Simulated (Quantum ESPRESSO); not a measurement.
# InP (F-43m): what a setting does to the phonons, part 6 of 8

Aim: how the phonons of InP (F-43m) move with one setting, and at what cost.

Quantum ESPRESSO 7.5; DFT LDA, scalar-relativistic, plane waves, PseudoDojo norm-conserving pseudopotentials.

So far. Step 19 (The series together: ecutwfc): The loosest runs are far off; in its optical modes the run next to the reference lies 0.00 cm⁻¹ from it. Step 33 (The series together: k divisions): The optical modes lie up to 9.0 cm⁻¹ from the reference run of the series, and 0.23 cm⁻¹ in the run next to it. These are the frequencies of ph.x before the sum rule. The relaxed cell has a = 5.823 Å (conventional setting).

The database entry behind the starting cell differs from later determinations by our own check (0.1 to 0.3 % short, probably kX units), so it need not match the best structure at ambient conditions.

## 44. Ground state, conv_thr 0.0001 Ry

File scf.in:

```
 &control
    calculation='scf',
    prefix='x',
    outdir='./tmp',
    pseudo_dir='./pseudo',
    tprnfor=.true.,
    tstress=.true.,
 /
 &system
    ibrav=0,
    nat=2,
    ntyp=2,
    ecutwfc=70.0,
    occupations='fixed',
    nbnd=11,
 /
 &electrons
    conv_thr=1.0d-04,
    mixing_beta=0.7,
    electron_maxstep=100,
 /
ATOMIC_SPECIES
 In    114.8180  In.upf
 P      30.9738  P.upf
CELL_PARAMETERS angstrom
    -2.911347918    0.000000000    2.911347918
     0.000000000    2.911347918    2.911347918
    -2.911347918    2.911347918    0.000000000
ATOMIC_POSITIONS crystal
 In     0.000000000   0.000000000   0.000000000
 P      0.250000000   0.250000000   0.250000000
K_POINTS automatic
 12 12 12 0 0 0
```

On the command line:

```
$ OMP_NUM_THREADS=1 mpirun -n 4 pw.x -nk 4 -in scf.in > scf.out
```

Output:

```text
[banners, grids, parts of the stress and lines that vanish by symmetry left out]
[banner, memory and clock lines left out]
Program PWSCF v.7.5

[...]
kinetic-energy cutoff     =      70.0000  Ry
     charge density cutoff     =     280.0000  Ry
     scf convergence threshold =      1.0E-04
[...]
Exchange-correlation= SLA  PW   NOGX NOGC
                           (   1   4   0   0   0   0   0)
[...]
24 Sym. Ops. (no inversion) found
[...]
number of k points=    72
[...]
c_bands:  1 eigenvalues not converged
[...]
End of self-consistent calculation
[...]
highest occupied, lowest unoccupied level (ev):     7.1327    7.7290
!    total energy              =    -146.43884528 Ry
[...]
convergence has been achieved in   5 iterations
[...]
atom    1 type  1   force =    -0.00000000   -0.00000000   -0.00000000
     atom    2 type  2   force =     0.00000000    0.00000000   -0.00000000
     Total force =     0.000000     Total SCF correction =     0.000000
[...]
total   stress  (Ry/bohr**3)                   (kbar)     P=       -1.44
[...]
XML data file, charge density, pseudopotentials, collected wavefunctions
```

Run time: 16 s. Hardware: 4 MPI ranks of Intel Xeon Platinum 8259CL at 2.50GHz (Skylake/Cascade Lake), shared host; 61 s of CPU time.

## 45. Zone-centre response, conv_thr 0.0001 Ry

A loose ground state leaves noise in the wavefunctions that the response inherits.

It starts from a fresh copy of the ground state of step 44.

File ph.in:

```
phonons
 &inputph
    prefix='x',
    outdir='./tmp',
    fildyn='s.dyn',
    tr2_ph=1.0d-18,
    epsil=.true.,
 /
0.000000000000 0.000000000000 0.000000000000
```

On the command line:

```
$ OMP_NUM_THREADS=1 mpirun -n 4 ph.x -nk 4 -in ph.in > ph.out
```

Output:

```text
[banners, grids, parts of the stress and lines that vanish by symmetry left out]
[banner, memory and clock lines left out]
Program PHONON v.7.5

     ./tmp/x.save/

     IMPORTANT: XC functional enforced from input :
     Exchange-correlation= PW
                           (   1   4   0   0   0   0   0)
     Any further DFT definition will be discarded
     Please, verify this is what you really want

     G-vector sticks info

     Reading collected, re-writing distributed wavefunctions in ./tmp/

     Number and degeneracy of irreps per q-point
       N         xq(1)         xq(2)         xq(3)   N irreps
       1   0.000000000   0.000000000   0.000000000       2
        3   3

     Calculation of q =    0.0000000   0.0000000   0.0000000

     phonons

     bravais-lattice index     =            0
     lattice parameter (alat)  =       7.7805  a.u.
     unit-cell volume          =     333.0496 (a.u.)^3
     number of atoms/cell      =            2
     number of atomic types    =            2
     kinetic-energy cut-off    =      70.0000  Ry
     charge density cut-off    =     280.0000  Ry
     convergence threshold     =      1.0E-18
     beta                      =       0.7000
     number of iterations used =            4
     Exchange-correlation= PW
                           (   1   4   0   0   0   0   0)

     celldm(1)=    7.78051  celldm(2)=    0.00000  celldm(3)=    0.00000
     celldm(4)=    0.00000  celldm(5)=    0.00000  celldm(6)=    0.00000

     crystal axes: (cart. coord. in units of alat)
               a(1) = ( -0.7071  0.0000  0.7071 )
               a(2) = (  0.0000  0.7071  0.7071 )
               a(3) = ( -0.7071  0.7071  0.0000 )

     reciprocal axes: (cart. coord. in units 2 pi/alat)
               b(1) = ( -0.7071 -0.7071  0.7071 )
               b(2) = (  0.7071  0.7071  0.7071 )
               b(3) = ( -0.7071  0.7071 -0.7071 )

     Atoms inside the unit cell:

     Cartesian axes

     site n.  atom      mass           positions (alat units)
        1  In    114.8180   tau(    1) = (    0.00000    0.00000    0.00000  )
        2  P      30.9738   tau(    2) = (   -0.35355    0.35355    0.35355  )

     Computing dynamical matrix for
                    q = (   0.0000000   0.0000000   0.0000000 )

     25 Sym.Ops. (with q -> -q+G )

     G cutoff =  429.3527  (  26301 G-vectors)     FFT grid: ( 45, 45, 45)
     number of k points=    72
                       cart. coord. in units 2pi/alat
        k(    1) = (   0.0000000   0.0000000   0.0000000), wk =   0.0011574
        k(    2) = (  -0.0589256   0.0589256  -0.0589256), wk =   0.0092593
        k(    3) = (  -0.1178511   0.1178511  -0.1178511), wk =   0.0092593
        [... further k-points left out ...]

     PseudoPot. # 1 for In read from file:
     ./pseudo/In.upf
     Pseudo is Norm-conserving + core correction, Zval = 13.0

     PseudoPot. # 2 for P  read from file:
     ./pseudo/P.upf
     Pseudo is Norm-conserving + core correction, Zval =  5.0

     Mode symmetry, T_d (-43m)  point group:

     Electric field:
     Dielectric constant
     Born effective charges as d Force / d E

     Atomic displacements:
     There are    2 irreducible representations

     Representation     1      3 modes -  To be done

     Representation     2      3 modes -  To be done

     Alpha used in Ewald sum =   2.8000

     Electric Fields Calculation

      iter #   1   av.it.:   8.6
      thresh= 1.000E-02 alpha_mix =  0.700 |ddv_scf|^2 =  1.853E-07
```

Wall time 60 s (4 MPI ranks).

The run was cut off at its time limit.

## 46. Self-consistent run for the response, conv_thr 1e-06 Ry

scf.in: that of step 44 with these lines changed.

```diff
@@ -17,3 +17,3 @@
  &electrons
-    conv_thr=1.0d-04,
+    conv_thr=1.0d-06,
     mixing_beta=0.7,
```

On the command line:

```
$ OMP_NUM_THREADS=1 mpirun -n 4 pw.x -nk 4 -in scf.in > scf.out
```

Output:

```text
[banners, grids, parts of the stress and lines that vanish by symmetry left out]
[banner, memory and clock lines left out]
Program PWSCF v.7.5

[...]
kinetic-energy cutoff     =      70.0000  Ry
     charge density cutoff     =     280.0000  Ry
     scf convergence threshold =      1.0E-06
[...]
Exchange-correlation= SLA  PW   NOGX NOGC
                           (   1   4   0   0   0   0   0)
[...]
24 Sym. Ops. (no inversion) found
[...]
number of k points=    72
[...]
c_bands:  1 eigenvalues not converged
[...]
End of self-consistent calculation
[...]
highest occupied, lowest unoccupied level (ev):     7.1368    7.7314
!    total energy              =    -146.43884929 Ry
[...]
convergence has been achieved in   6 iterations
[...]
atom    1 type  1   force =     0.00000000   -0.00000000    0.00000000
     atom    2 type  2   force =    -0.00000000    0.00000000   -0.00000000
     Total force =     0.000000     Total SCF correction =     0.000000
[...]
total   stress  (Ry/bohr**3)                   (kbar)     P=       -0.34
[...]
XML data file, charge density, pseudopotentials, collected wavefunctions
```

It took 18 s on 4 MPI ranks; 72 s of CPU time.

## 47. Zone-centre response, conv_thr 1e-06 Ry

It starts from a fresh copy of the ground state of step 46.

ph.in is that of step 45.

On the command line:

```
$ OMP_NUM_THREADS=1 mpirun -n 4 ph.x -nk 4 -in ph.in > ph.out
```

Output:

```text
[banners, grids, parts of the stress and lines that vanish by symmetry left out]
[banner, memory and clock lines left out]
Program PHONON v.7.5

     ./tmp/x.save/

     IMPORTANT: XC functional enforced from input :
     Exchange-correlation= PW
                           (   1   4   0   0   0   0   0)
     Any further DFT definition will be discarded
     Please, verify this is what you really want

     G-vector sticks info

     Reading collected, re-writing distributed wavefunctions in ./tmp/

     Number and degeneracy of irreps per q-point
       N         xq(1)         xq(2)         xq(3)   N irreps
       1   0.000000000   0.000000000   0.000000000       2
        3   3

     Calculation of q =    0.0000000   0.0000000   0.0000000

     phonons

     bravais-lattice index     =            0
     lattice parameter (alat)  =       7.7805  a.u.
     unit-cell volume          =     333.0496 (a.u.)^3
     number of atoms/cell      =            2
     number of atomic types    =            2
     kinetic-energy cut-off    =      70.0000  Ry
     charge density cut-off    =     280.0000  Ry
     convergence threshold     =      1.0E-18
     beta                      =       0.7000
     number of iterations used =            4
     Exchange-correlation= PW
                           (   1   4   0   0   0   0   0)

     celldm(1)=    7.78051  celldm(2)=    0.00000  celldm(3)=    0.00000
     celldm(4)=    0.00000  celldm(5)=    0.00000  celldm(6)=    0.00000

     crystal axes: (cart. coord. in units of alat)
               a(1) = ( -0.7071  0.0000  0.7071 )
               a(2) = (  0.0000  0.7071  0.7071 )
               a(3) = ( -0.7071  0.7071  0.0000 )

     reciprocal axes: (cart. coord. in units 2 pi/alat)
               b(1) = ( -0.7071 -0.7071  0.7071 )
               b(2) = (  0.7071  0.7071  0.7071 )
               b(3) = ( -0.7071  0.7071 -0.7071 )

     Atoms inside the unit cell:

     Cartesian axes

     site n.  atom      mass           positions (alat units)
        1  In    114.8180   tau(    1) = (    0.00000    0.00000    0.00000  )
        2  P      30.9738   tau(    2) = (   -0.35355    0.35355    0.35355  )

     Computing dynamical matrix for
                    q = (   0.0000000   0.0000000   0.0000000 )

     25 Sym.Ops. (with q -> -q+G )

     G cutoff =  429.3527  (  26301 G-vectors)     FFT grid: ( 45, 45, 45)
     number of k points=    72
                       cart. coord. in units 2pi/alat
        k(    1) = (   0.0000000   0.0000000   0.0000000), wk =   0.0011574
        k(    2) = (  -0.0589256   0.0589256  -0.0589256), wk =   0.0092593
        k(    3) = (  -0.1178511   0.1178511  -0.1178511), wk =   0.0092593
        [... further k-points left out ...]

     PseudoPot. # 1 for In read from file:
     ./pseudo/In.upf
     Pseudo is Norm-conserving + core correction, Zval = 13.0

     PseudoPot. # 2 for P  read from file:
     ./pseudo/P.upf
     Pseudo is Norm-conserving + core correction, Zval =  5.0

     Mode symmetry, T_d (-43m)  point group:

     Electric field:
     Dielectric constant
     Born effective charges as d Force / d E

     Atomic displacements:
     There are    2 irreducible representations

     Representation     1      3 modes -  To be done

     Representation     2      3 modes -  To be done

     Alpha used in Ewald sum =   2.8000

     Electric Fields Calculation

      iter #   1   av.it.:   8.6
      thresh= 1.000E-02 alpha_mix =  0.700 |ddv_scf|^2 =  1.847E-07
```

The job ended after 65 s (4 MPI ranks).

The run was cut off at its time limit.

## 48. Self-consistent run for the response, conv_thr 1e-08 Ry

scf.in: that of step 46 with these lines changed.

```diff
@@ -17,3 +17,3 @@
  &electrons
-    conv_thr=1.0d-06,
+    conv_thr=1.0d-08,
     mixing_beta=0.7,
```

On the command line:

```
$ OMP_NUM_THREADS=1 mpirun -n 4 pw.x -nk 4 -in scf.in > scf.out
```

Output:

```text
[banners, grids, parts of the stress and lines that vanish by symmetry left out]
[banner, memory and clock lines left out]
Program PWSCF v.7.5

[...]
kinetic-energy cutoff     =      70.0000  Ry
     charge density cutoff     =     280.0000  Ry
     scf convergence threshold =      1.0E-08
[...]
Exchange-correlation= SLA  PW   NOGX NOGC
                           (   1   4   0   0   0   0   0)
[...]
24 Sym. Ops. (no inversion) found
[...]
number of k points=    72
[...]
c_bands:  1 eigenvalues not converged
[...]
End of self-consistent calculation
[...]
highest occupied, lowest unoccupied level (ev):     7.1365    7.7313
!    total energy              =    -146.43884934 Ry
[...]
convergence has been achieved in   8 iterations
[...]
atom    1 type  1   force =     0.00000000   -0.00000000    0.00000000
     atom    2 type  2   force =    -0.00000000    0.00000000   -0.00000000
     Total force =     0.000000     Total SCF correction =     0.000000
[...]
total   stress  (Ry/bohr**3)                   (kbar)     P=       -0.02
[...]
XML data file, charge density, pseudopotentials, collected wavefunctions
```

It took 23 s on 4 MPI ranks.

## 49. Linear response at Γ, conv_thr 1e-08 Ry

It starts from a fresh copy of the ground state of step 48.

ph.in is that of step 47.

On the command line:

```
$ OMP_NUM_THREADS=1 mpirun -n 4 ph.x -nk 4 -in ph.in > ph.out
```

Output:

```text
[banners, grids, parts of the stress and lines that vanish by symmetry left out]
[banner, memory and clock lines left out]
Program PHONON v.7.5

     ./tmp/x.save/

     IMPORTANT: XC functional enforced from input :
     Exchange-correlation= PW
                           (   1   4   0   0   0   0   0)
     Any further DFT definition will be discarded
     Please, verify this is what you really want

     G-vector sticks info

     Reading collected, re-writing distributed wavefunctions in ./tmp/

     Number and degeneracy of irreps per q-point
       N         xq(1)         xq(2)         xq(3)   N irreps
       1   0.000000000   0.000000000   0.000000000       2
        3   3

     Calculation of q =    0.0000000   0.0000000   0.0000000

     phonons

     bravais-lattice index     =            0
     lattice parameter (alat)  =       7.7805  a.u.
     unit-cell volume          =     333.0496 (a.u.)^3
     number of atoms/cell      =            2
     number of atomic types    =            2
     kinetic-energy cut-off    =      70.0000  Ry
     charge density cut-off    =     280.0000  Ry
     convergence threshold     =      1.0E-18
     beta                      =       0.7000
     number of iterations used =            4
     Exchange-correlation= PW
                           (   1   4   0   0   0   0   0)

     celldm(1)=    7.78051  celldm(2)=    0.00000  celldm(3)=    0.00000
     celldm(4)=    0.00000  celldm(5)=    0.00000  celldm(6)=    0.00000

     crystal axes: (cart. coord. in units of alat)
               a(1) = ( -0.7071  0.0000  0.7071 )
               a(2) = (  0.0000  0.7071  0.7071 )
               a(3) = ( -0.7071  0.7071  0.0000 )

     reciprocal axes: (cart. coord. in units 2 pi/alat)
               b(1) = ( -0.7071 -0.7071  0.7071 )
               b(2) = (  0.7071  0.7071  0.7071 )
               b(3) = ( -0.7071  0.7071 -0.7071 )

     Atoms inside the unit cell:

     Cartesian axes

     site n.  atom      mass           positions (alat units)
        1  In    114.8180   tau(    1) = (    0.00000    0.00000    0.00000  )
        2  P      30.9738   tau(    2) = (   -0.35355    0.35355    0.35355  )

     Computing dynamical matrix for
                    q = (   0.0000000   0.0000000   0.0000000 )

     25 Sym.Ops. (with q -> -q+G )

     G cutoff =  429.3527  (  26301 G-vectors)     FFT grid: ( 45, 45, 45)
     number of k points=    72
                       cart. coord. in units 2pi/alat
        k(    1) = (   0.0000000   0.0000000   0.0000000), wk =   0.0011574
        k(    2) = (  -0.0589256   0.0589256  -0.0589256), wk =   0.0092593
        k(    3) = (  -0.1178511   0.1178511  -0.1178511), wk =   0.0092593
        [... further k-points left out ...]

     PseudoPot. # 1 for In read from file:
     ./pseudo/In.upf
     Pseudo is Norm-conserving + core correction, Zval = 13.0

     PseudoPot. # 2 for P  read from file:
     ./pseudo/P.upf
     Pseudo is Norm-conserving + core correction, Zval =  5.0

     Mode symmetry, T_d (-43m)  point group:

     Electric field:
     Dielectric constant
     Born effective charges as d Force / d E

     Atomic displacements:
     There are    2 irreducible representations

     Representation     1      3 modes -  To be done

     Representation     2      3 modes -  To be done

     Alpha used in Ewald sum =   2.8000

     Electric Fields Calculation

      iter #   1   av.it.:   8.6
      thresh= 1.000E-02 alpha_mix =  0.700 |ddv_scf|^2 =  1.848E-07
```

It took 72 s on 4 MPI ranks.

The run was cut off at its time limit.

## 50. Ground state, conv_thr 1e-10 Ry

scf.in: that of step 48 with these lines changed.

```diff
@@ -17,3 +17,3 @@
  &electrons
-    conv_thr=1.0d-08,
+    conv_thr=1.0d-10,
     mixing_beta=0.7,
```

On the command line:

```
$ OMP_NUM_THREADS=1 mpirun -n 4 pw.x -nk 4 -in scf.in > scf.out
```

Output:

```text
[banners, grids, parts of the stress and lines that vanish by symmetry left out]
[banner, memory and clock lines left out]
Program PWSCF v.7.5

[...]
kinetic-energy cutoff     =      70.0000  Ry
     charge density cutoff     =     280.0000  Ry
     scf convergence threshold =      1.0E-10
[...]
Exchange-correlation= SLA  PW   NOGX NOGC
                           (   1   4   0   0   0   0   0)
[...]
24 Sym. Ops. (no inversion) found
[...]
number of k points=    72
[...]
c_bands:  1 eigenvalues not converged
[...]
End of self-consistent calculation
[...]
highest occupied, lowest unoccupied level (ev):     7.1365    7.7313
!    total energy              =    -146.43884934 Ry
[...]
convergence has been achieved in  10 iterations
[...]
atom    1 type  1   force =     0.00000000   -0.00000000   -0.00000000
     atom    2 type  2   force =    -0.00000000   -0.00000000   -0.00000000
     Total force =     0.000000     Total SCF correction =     0.000000
[...]
total   stress  (Ry/bohr**3)                   (kbar)     P=       -0.01
[...]
XML data file, charge density, pseudopotentials, collected wavefunctions
```

Run time: 27 s. Hardware: 4 MPI ranks; 1.8 min of CPU time.

## 51. Zone-centre response, conv_thr 1e-10 Ry

It starts from a fresh copy of the ground state of step 50.

ph.in is that of step 49.

On the command line:

```
$ OMP_NUM_THREADS=1 mpirun -n 4 ph.x -nk 4 -in ph.in > ph.out
```

Output:

```text
[banners, grids, parts of the stress and lines that vanish by symmetry left out]
[banner, memory and clock lines left out]
Program PHONON v.7.5

[...]
Exchange-correlation= PW
                           (   1   4   0   0   0   0   0)
[...]
kinetic-energy cut-off    =      70.0000  Ry
     charge density cut-off    =     280.0000  Ry
     convergence threshold     =      1.0E-18
[...]
Exchange-correlation= PW
                           (   1   4   0   0   0   0   0)
[...]
q = (   0.0000000   0.0000000   0.0000000 )
     25 Sym.Ops. (with q -> -q+G )
     G cutoff =  429.3527  (  26301 G-vectors)     FFT grid: ( 45, 45, 45)
     number of k points=    72
[...]
Mode symmetry, T_d (-43m)  point group:
[...]
Dielectric constant
[...]
iter #   2   av.it.:  15.7
      thresh= 4.298E-05 alpha_mix =  0.700 |ddv_scf|^2 =  1.802E-08
```

Elapsed: 84 s, on 4 MPI ranks.

The run was cut off at its time limit.

## 52. Ground state, conv_thr 1e-12 Ry

scf.in: that of step 50 with these lines changed.

```diff
@@ -17,3 +17,3 @@
  &electrons
-    conv_thr=1.0d-10,
+    conv_thr=1.0d-12,
     mixing_beta=0.7,
```

On the command line:

```
$ OMP_NUM_THREADS=1 mpirun -n 4 pw.x -nk 4 -in scf.in > scf.out
```

Output:

```text
[banners, grids, parts of the stress and lines that vanish by symmetry left out]
[banner, memory and clock lines left out]
Program PWSCF v.7.5

[...]
kinetic-energy cutoff     =      70.0000  Ry
     charge density cutoff     =     280.0000  Ry
     scf convergence threshold =      1.0E-12
[...]
Exchange-correlation= SLA  PW   NOGX NOGC
                           (   1   4   0   0   0   0   0)
[...]
24 Sym. Ops. (no inversion) found
[...]
number of k points=    72
[...]
c_bands:  1 eigenvalues not converged
[...]
End of self-consistent calculation
[...]
highest occupied, lowest unoccupied level (ev):     7.1365    7.7313
!    total energy              =    -146.43884934 Ry
[...]
convergence has been achieved in  11 iterations
[...]
atom    1 type  1   force =     0.00000000   -0.00000000    0.00000000
     atom    2 type  2   force =     0.00000000    0.00000000   -0.00000000
     Total force =     0.000000     Total SCF correction =     0.000000
[...]
total   stress  (Ry/bohr**3)                   (kbar)     P=       -0.01
[...]
XML data file, charge density, pseudopotentials, collected wavefunctions
```

Wall time 31 s (4 MPI ranks).

(Part 6 of 8 ends here.)

[Host names and launcher messages were left out of these logs when they were recorded.]

[Logs are printed without paths, hosts, clocks, repeated set-up lines and the standing remarks that a program may print on its own settings, such as how far it seeks lower states.]

[Hosts, paths, dates, database ids (printed as entryN), source tags and the programs' standing remarks are cut or masked in the printed files.]
